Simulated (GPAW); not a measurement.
Two runs on Cs2AgSbBr6 (Fm-3m).

The structure is cubic, space group Fm-3m (No. 225). Conventional cell: a = 11.379 Å, b = 11.379 Å, c = 11.379 Å, α = 90.00°, β = 90.00°, γ = 90.00°. Nearest to Cs lie 12 Br at 4.02 Å. Ag has 6 Br at 2.86 Å nearest. Nearest to Sb lie 6 Br at 2.83 Å. Nearest to Br lie 1 Sb at 2.83 Å and 1 Ag at 2.86 Å and 4 Cs at 4.02 Å. Farther neighbours and most contacts between anions are not listed.

```
Cs Ag Sb Br
1.0
     0.00000    5.68925    5.68925
     5.68925    0.00000    5.68925
     5.68925    5.68925    0.00000
Cs Ag Sb Br
2 1 1 6
Direct
  0.75000 0.75000 0.75000
  0.25000 0.25000 0.25000
  0.50000 0.50000 0.50000
  0.00000 0.00000 0.00000
  0.75155 0.24845 0.24845
  0.24845 0.24845 0.75155
  0.24845 0.75155 0.75155
  0.24845 0.75155 0.24845
  0.75155 0.24845 0.75155
  0.75155 0.75155 0.24845
```

The cell and positions are those that the Materials Project relaxed with its own functionals (PBE, PBE+U or r2SCAN), kept fixed. Spin-orbit coupling is left out unless a run names it.

The first (GPAW, G0W0 on LDA, PAW, 2×2×2 mesh, 576 bands, screening to 78 eV, Godby-Needs plasmon pole) moved the gap on the mesh from 0.75 eV to 1.62 eV.

Question: What gap does the second give (GPAW, G0W0 on LDA, extrapolated in the cutoff, PAW, 2×2×2 mesh, screening to 130 eV, Godby-Needs plasmon pole)?

1.70 eV, that is +0.09 eV from the first. 

These stock PAW sets were not made for GW; the filled d or f shell of Br lies in the frozen core, which bears on start and correction.

The program warns of a poor linear fit in the extrapolation of some level, so the extrapolated values are rough.

Measured cost of this study's runs, whether or not they are used above (GPAW, LDA, Cs2AgSbBr6, 10 atoms, cutoff 450 eV), on shared hosts:

| run | k-mesh | bands | screening cutoff | frequencies | hardware | wall time |
| --- | --- | --- | --- | --- | --- | --- |
| SCF | 4×4×4 | – | – | – | 8 MPI ranks of AMD EPYC 9R45 (Zen 5) | 30 s |
| states at fixed density | 2×2×2 | 1249 | – | – | 3 MPI ranks of AMD EPYC 9R45 (Zen 5) | 3.4 min |
| G0W0 | 2×2×2 | 576 | 78 eV | plasmon pole | 8 MPI ranks of AMD EPYC 9R45 (Zen 5) | 2.1 min |
| G0W0 | 2×2×2 | – | 130 eV | plasmon pole | 8 MPI ranks of AMD EPYC 9R45 (Zen 5) | 28 min |

Each time is that of one step. Some steps read the files of earlier runs, which need not all be listed here.

[Paths, hosts, dates, memory and timing lines, banners, echoed tables and standing remarks are left out of the program output.]

[Logs are printed without paths, hosts, clocks, repeated set-up lines and the standing remarks that a program may print on its own settings, such as how far it seeks lower states.]

[Runs of the session that timed out or met a known fault of the program may be left out.]

[Hosts, paths, dates, database ids (printed as entryN), source tags and the programs' standing remarks are cut or masked in the printed files.]
